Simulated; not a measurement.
# How little is enough? Convergence of the optics of ZnSe (Stilleite)

Aim: the cheapest settings that give the static response of ZnSe (Stilleite) within 1 % of the best run.

Main program and level: unnamed code; DFT, PBE, plane-wave PAW, default files, scalar-relativistic, independent-particle optical response without local fields.

## Step 1: The starting structure

Symmetry: F-43m, No. 216, cubic system. Conventional cell: a = 5.668 Å, b = 5.668 Å, c = 5.668 Å, α = 90.00°, β = 90.00°, γ = 90.00°. Se has 4 Zn at 2.45 Å nearest. Zn has 4 Se at 2.45 Å nearest. Farther neighbours and most contacts between anions are not listed.

## Step 2: Ground state and bands

First the ground state: is it a metal or has it a gap?

Input file input.yaml:

```yaml
crystal:
  lattice:
    - [0.0, 2.8338, 2.8338]
    - [2.8338, 0.0, 2.8338]
    - [2.8338, 2.8338, 0.0]
  atoms:
    - { symbol: Se, position: [0.75, 0.75, 0.75] }
    - { symbol: Zn, position: [0.0, 0.0, 0.0] }
kpoints:
  mp_grid: { grid: [7, 7, 7] }
  band_path:
    path:
      - [[0.0, 0.0, 0.0], [0.5, 0.0, 0.5], [0.5, 0.25, 0.75], [0.375, 0.375, 0.75], [0.0, 0.0, 0.0], [0.5, 0.5, 0.5], [0.625, 0.25, 0.625], [0.5, 0.25, 0.75], [0.5, 0.5, 0.5], [0.375, 0.375, 0.75]]
      - [[0.625, 0.25, 0.625], [0.5, 0.0, 0.5]]
    npoints: 5
scf:
  occupations: { method: fermi_dirac, width: 0.05 }
  n_extra_bands: 6
hamiltonian:
  xc: pbe
  pseudopotentials: { kind: paw }
output:
  forces: true
  stress: true
  populations: true
  write_bands: true
```

On the command line:

```bash
$ dft run input.yaml --threads 4 --pin off --max-ram 8192MiB --backend cpu --events-out ev --progress --plain --runs-dir out
```

What it wrote:

```text
[...]
Crystal: 2 atoms, lattice volume = 45.513 Å³
Basis set: ecut = 420 eV, 893 PW (Γ), exchange–correlation on 54×54×54 points (8 copies of the dense FFT grid, shifted against one another)
Bands: 20, of which v1, the nominal top of the filled ones, is band 14 counted from 1 (13 counted from 0)
[...]
Space group: F-43m (ITA 216), of the structure as read, at distance tolerance 3.6e-5 Å
k-points: 20 of 343 (time reversal used)
[...]
preconditioner: auto → none  [insulator: Δε(μ)=1.281 eV  Ē_g=13.616 eV  σ=0.050 eV  W_gap=1.00  n_scr=14 (ndim 8)  ℏωp=23.4 eV  f_vac=0.121  D(μ)=0.00/eV (n_scr^D=0)  ε∞_Penn≈3.9]
[...]
SCF 1 converged in 6 iterations: F = -8789.524968 eV  dr2 = 4.56e-9
[...]
SCF converged after 6 iterations
Free energy (F): -8789.524968 eV
[...]
Fermi energy:    7.453785 eV
[...]
```

Wall time 1.9 s (4 threads of Arm Neoverse V1, shared host); peak memory 0.27 GiB; 4.9 s of CPU time.

There is a gap, 1.29 eV on the path, so no carriers' term is needed. The cell is left with a pressure of 2.1 GPa, as it stands unrelaxed at this level.

## Step 3: Spectrum

With the density converged, the vertical transitions are summed over the zone.

input.yaml, the sections that differ from step 2:

```yaml
kpoints:
  mp_grid: { grid: [7, 7, 7] }
scf:
  occupations: { method: fixed }
output:
  optics:
    e_range: [0, 15]
    de: 0.05
    sigma: 0.15
    nscf_kmesh: { grid: [10, 10, 10] }
    bands: { spectra_wanted_up_to: 15 }
# crystal, hamiltonian: as in step 2
```

What it wrote:

```text
[...]
Crystal: 2 atoms, lattice volume = 45.513 Å³
Basis set: ecut = 420 eV, 893 PW (Γ)
Bands: 18, of which v1, the nominal top of the filled ones, is band 14 counted from 1 (13 counted from 0)
[...]
k-points: 20 of 343 (time reversal used)
[...]
SCF 1 converged in 9 iterations: F = -8789.524996 eV  dr2 = 3.36e-13
[...]
SCF converged after 9 iterations
Free energy (F): -8789.524996 eV
[...]
Fermi energy:    6.779393 eV
[...]
(head of the table of spectra)
# eps_inf(xx yy zz) = 7.656844 7.656844 7.656844
# eps_inf_bands = all
# eps_inf_summed_bands(xx yy zz) = 7.577006 7.577006 7.577006
# eps_inf_completed(xx yy zz) = 7.656844 7.656844 7.656844
# k_sum = mesh_cells
# eps2_relative_error = 0.0010
# eps_inf_relative_error = 0.0037
# f_sum_n_eff(xx yy zz) = 9.765060 9.765060 9.765060 of n_electrons = 28.000000
# f_sum_n_eff_momentum_only(xx yy zz) = 8.637594 8.637594 8.637594
# n_bands = 31
# n_bands_set_by = photon_energy
# valid_up_to_ev = 23.689522
# evaluated_top_ev = 76.400000
# all_electron_strengths = true
# band_completion = completed
# lanczos_steps = 8
# wanted_up_to_ev = 15.000000
# change_inside_cells = 0.0002 (estimated)
```

The job ended after 11 s (4 threads; peak memory 0.56 GiB).

The Im ε, any direction has structure finer than the step of the table below, so its rows give means over 0.5 eV, whole bins alone (the curve runs from 0 to 15 eV). Peaks (eV: height): 5.40: 21.1, 7.00: 9.48.

Im ε, any direction against photon energy; means over each step:

```csv
photon energy (eV),"Im ε, any direction"
0.5,0
1.0,0.0243
1.5,0.771
2.0,1.37
2.5,1.82
3.0,2.89
3.5,7.18
4.0,6.94
4.5,6.16
5.0,8.61
5.5,17.2
6.0,9.14
6.5,6.38
7.0,8.64
7.5,7.02
8.0,4.97
8.5,3.77
9.0,2.72
9.5,2.17
10.0,2.31
10.5,1.92
11.0,1.37
11.5,1.33
12.0,1.22
12.5,0.953
13.0,0.893
13.5,0.769
14.0,0.582
14.5,0.523
```

## Step 4: K-mesh of the sum at mesh points

A plain sum over mesh points converges slowly, because sharp features of the joint density of states are sampled at few places.

input.yaml, as its differences from that of step 3:

```diff
@@ -20,3 +20,4 @@
     sigma: 0.15
-    nscf_kmesh: { grid: [10, 10, 10] }
+    nscf_kmesh: { grid: [4, 4, 4] }
+    kdotp_interpolation: "off"
     bands: { spectra_wanted_up_to: 15 }
```

The other runs of the series differ from it in this setting alone.

```csv
k-mesh of the sum at mesh points,"electronic dielectric constant ε∞, mean over x, y and z (by symmetry where fewer were run)",against the last (%),curve against the last (%),time,memory (GiB)
4×4×4,14.4,+87.92,118.4,2 s,0.26
6×6×6,9.358,+22.09,56.2,2.5 s,0.27
7×7×7,8.6,+12.20,48.8,2.8 s,0.29
10×10×10,7.861,+2.55,29.9,4.3 s,0.32
13×13×13,7.712,+0.62,17.0,6.6 s,0.39
18×18×18,7.665,+0.00,0.0,13 s,0.56
```

The curve's departure is the area between Im ε of a run and of the last, over the area under the last, as far as both reach. Times are for 4 threads of Arm Neoverse V1, shared host.

The Im ε has structure finer than the step of the table below, so its rows give means over 0.5 eV, whole bins alone (the curve runs from 0 to 15 eV). Peaks (eV: height): 4×4×4 1.30: 40.5, 3.25: 45.6, 5.30: 54.8, 6.90: 15.9, 8.20: 8.14; 10×10×10 1.30: 2.59, 2.15: 4.35, 3.50: 8.58, 4.15: 10.7, 5.25: 16.7, 6.05: 14.7, 7.15: 9.47; 18×18×18 3.70: 9.00, 5.35: 20.3, 7.00: 9.98.

The runs together. Table of Im ε by photon energy; means over each step:

```csv
photon energy (eV),4×4×4,10×10×10,18×18×18
0.5,0,0,0
1.0,7.89,0.505,0.0866
1.5,13.8,0.883,0.776
2.0,1.9e-4,1.87,1.27
2.5,1.1e-4,1.33,1.75
3.0,13.5,3.18,2.98
3.5,18.7,6.93,7.29
4.0,0.00926,7.58,6.72
4.5,0.0272,4.87,6.54
5.0,23.0,11.7,8.32
5.5,25.8,12.4,17.6
6.0,2.89,13.0,8.74
6.5,0.822,5.40,6.41
7.0,10.6,7.92,8.72
7.5,3.18,7.10,7.00
8.0,5.47,5.07,5.20
8.5,2.38,4.09,3.31
9.0,2.14,2.50,2.95
9.5,2.56,2.09,2.07
10.0,4.51,2.28,2.37
10.5,1.99,2.04,1.89
11.0,3.21,1.33,1.39
11.5,0.803,1.25,1.34
12.0,0.728,1.22,1.21
12.5,0.679,1.08,0.954
13.0,0.507,0.790,0.881
13.5,1.16,0.849,0.773
14.0,0.675,0.463,0.584
14.5,0.382,0.609,0.526
```

From 13×13×13 on, the result stays within 1 % of the last run, at 50 % of its time. The curve still moves by 17 % between the last two runs.

## Step 5: K-mesh with k·p interpolation

Interpolation inside the mesh's cells should converge on much coarser meshes.

input.yaml, as its differences from that of step 4:

```diff
@@ -21,3 +21,2 @@
     nscf_kmesh: { grid: [4, 4, 4] }
-    kdotp_interpolation: "off"
     bands: { spectra_wanted_up_to: 15 }
```

The other runs of the series differ from it in this setting alone.

```csv
k-mesh with k·p interpolation,"electronic dielectric constant ε∞, mean over x, y and z (by symmetry where fewer were run)",against the last (%),main peak (eV),curve against the last (%),time,memory (GiB)
4×4×4,7.659,+0.02,5.39,0.4,2.7 s,0.44
6×6×6,7.658,+0.00,5.39,0.1,4.1 s,0.48
8×8×8,7.657,-0.00,5.39,0.1,6.8 s,0.53
10×10×10,7.657,-0.01,5.39,0.0,11 s,0.56
14×14×14,7.657,+0.00,5.39,0.0,15 s,0.77
```

Times are for 4 threads of Arm Neoverse V1, shared host.

The Im ε has structure finer than the step of the table below, so its rows give means over 0.5 eV, whole bins alone (the curve runs from 0 to 15 eV). Peaks (eV: height): 4×4×4 5.40: 21.0, 7.00: 9.50; 8×8×8 5.40: 21.1, 7.00: 9.48; 14×14×14 5.40: 21.1, 7.00: 9.48.

The runs together. The Im ε by photon energy; means over each step:

```csv
photon energy (eV),4×4×4,8×8×8,14×14×14
0.5,0,0,0
1.0,0.0289,0.0245,0.0247
1.5,0.757,0.771,0.771
2.0,1.38,1.37,1.37
2.5,1.81,1.82,1.82
3.0,2.90,2.88,2.89
3.5,7.16,7.18,7.18
4.0,6.94,6.94,6.94
4.5,6.17,6.16,6.16
5.0,8.62,8.61,8.62
5.5,17.1,17.2,17.2
6.0,9.17,9.14,9.13
6.5,6.39,6.38,6.38
7.0,8.64,8.64,8.64
7.5,7.01,7.02,7.02
8.0,4.99,4.97,4.97
8.5,3.77,3.77,3.77
9.0,2.72,2.72,2.72
9.5,2.17,2.17,2.17
10.0,2.32,2.32,2.31
10.5,1.92,1.92,1.92
11.0,1.38,1.37,1.37
11.5,1.33,1.33,1.33
12.0,1.22,1.22,1.22
12.5,0.958,0.954,0.953
13.0,0.896,0.893,0.893
13.5,0.768,0.769,0.769
14.0,0.585,0.582,0.582
14.5,0.523,0.523,0.522
```

Even the cheapest run, 4×4×4, lies within 1 % of the last. The whole curve is within 5 % from 4×4×4 on.

## Step 6: Number of bands

Each empty band adds transitions at higher energy and a little to the static response.

input.yaml, as its differences from that of step 5:

```diff
@@ -20,3 +20,3 @@
     sigma: 0.15
-    nscf_kmesh: { grid: [4, 4, 4] }
-    bands: { spectra_wanted_up_to: 15 }
+    nscf_kmesh: { grid: [10, 10, 10] }
+    bands: { spectra_wanted_up_to: 6 }
```

The other runs of the series differ from it in this setting alone.

```csv
number of bands,ε∞ from the summed bands alone,against the last (%),main peak (eV),time,memory (GiB)
21 bands,7.497,-1.65,5.39,7.4 s,0.53
25 bands,7.55,-0.96,5.39,8.7 s,0.55
31 bands,7.577,-0.61,5.39,11 s,0.56
45 bands,7.605,-0.24,5.39,14 s,0.62
65 bands,7.623,+0.00,5.39,21 s,0.72
```

Times are for 4 threads of Arm Neoverse V1, shared host.

The runs together. Table of Im ε, 21 bands = 31 bands = 65 bands by photon energy; read off at these points:

photon energy (eV), Im ε, 21 bands = 31 bands = 65 bands and a bar:
```
     1.00        0.0 
     1.20        0.1 
     1.40        0.6 #
     1.60        1.0 #
     1.80        1.2 ##
     2.00        1.4 ##
     2.20        1.5 ##
     2.40        1.7 ##
     2.60        1.9 ###
     2.80        2.2 ###
     3.00        2.7 ####
     3.20        3.8 #####
     3.40        6.8 ##########
     3.55        8.2 ############
     3.60        8.2 ############
     3.80        7.5 ###########
     4.00        6.9 ##########
     4.20        6.5 #########
     4.40        6.2 #########
     4.60        6.1 #########
     4.80        6.2 #########
     5.00        7.2 ##########
     5.20       13.5 ###################
     5.40       21.1 ##############################
     5.60       14.9 #####################
     5.80       11.5 ################
     6.00        8.9 #############
     6.20        7.3 ##########
```

From 25 bands on, the result stays within 1 % of the last run, at 42 % of its time. With the program's estimate for the higher bands added, the runs give 7.657 to 7.659, so the estimate removes most of this error.

## Step 7: Basis size

The basis has to describe filled and empty states alike.

input.yaml, as its differences from that of step 6:

```diff
@@ -15,2 +15,4 @@
   pseudopotentials: { kind: paw }
+basis:
+  ecutwfc: 230.0
 output:
@@ -21,2 +23,2 @@
     nscf_kmesh: { grid: [10, 10, 10] }
-    bands: { spectra_wanted_up_to: 6 }
+    bands: { spectra_wanted_up_to: 15 }
```

The other runs of the series differ from it in this setting alone.

```csv
basis size,"electronic dielectric constant ε∞, mean over x, y and z (by symmetry where fewer were run)",against the last (%),main peak (eV),curve against the last (%),time,memory (GiB)
230 eV,7.422,-3.05,5.48,10.7,7.4 s,0.54
290 eV,7.599,-0.73,5.41,2.3,8.4 s,0.56
360 eV,7.655,-0.00,5.39,0.2,9.6 s,0.56
420 eV,7.657,+0.02,5.39,0.0,11 s,0.56
520 eV,7.655,-0.00,5.39,0.0,13 s,0.63
670 eV,7.655,+0.00,5.39,0.0,16 s,0.68
```

Times are for 4 threads of Arm Neoverse V1, shared host.

From 290 eV on, the result stays within 1 % of the last run, at 52 % of its time. The whole curve is within 5 % from 290 eV on.

## Step 8: K-mesh of the static perturbation run

This series holds local fields and the functional's kernel, unlike the sums above. Perturbation theory needs no empty bands, but the field response converges with the mesh more slowly than the energy.

input.yaml, the sections that differ from step 7:

```yaml
kpoints:
  mp_grid: { grid: [4, 4, 4] }
dielectric:
  field_mesh: kpoints
# crystal, scf, hamiltonian: as in step 7
# basis: removed
# output: removed
```

The other runs of the series differ from it in this setting alone.

```csv
k-mesh of the static perturbation run,"electronic dielectric constant ε∞, mean over x, y and z (by symmetry where fewer were run)",against the last (%),time,memory (GiB)
4×4×4,6.435,-10.23,2 s,0.3
5×5×5,6.745,-5.92,2.9 s,0.33
7×7×7,7.051,-1.64,6 s,0.4
9×9×9,7.169,+0.00,11 s,0.56
```

Times are for 4 threads of Arm Neoverse V1, shared host.

The last two runs still differ by 1.6 %, so the k-mesh of the static perturbation run isn't converged to 1 % within this series.

## Step 9: Results

| Quantity | Value |
| --- | --- |
| k-mesh of the sum at mesh points | 13×13×13 (7.712, 6.6 s) |
| k-mesh with k·p interpolation | 4×4×4 (7.659, 2.7 s) |
| number of bands | 25 bands (7.550, 8.7 s) |
| basis size | 290 eV (7.599, 8.4 s) |
| k-mesh of the static perturbation run | not converged (7.169, 11 s) |

**Reading.** Settings that hold the static response within 1 %: k-mesh of the sum at mesh points: 13×13×13; basis size: 290 eV; number of bands (summed bands alone): 25 bands; k-mesh with k·p interpolation: 4×4×4. Not converged here: k-mesh of the static perturbation run. The static response is most sensitive to the k-mesh of the sum at mesh points, where the cheapest run is off by 87.9 %. For the whole curve within 5 %: k-mesh with k·p interpolation: 4×4×4; basis size: 290 eV. Converging each setting alone doesn't prove that they hold together. Convergence concerns the numerics only. In the base spectrum excitons and phonon-assisted transitions are missing, and so are local fields; PBE gaps are as a rule too small, which pulls the onset down and ε∞ up. In the base run ε includes the program's bounded estimate of what the bands above those summed add.

[Logs are printed without paths, hosts, clocks, repeated set-up lines and the standing remarks that a program may print on its own settings, such as how far it seeks lower states.]

[Hosts, paths, dates, database ids (printed as entryN), source tags and the programs' standing remarks are cut or masked in the printed files.]
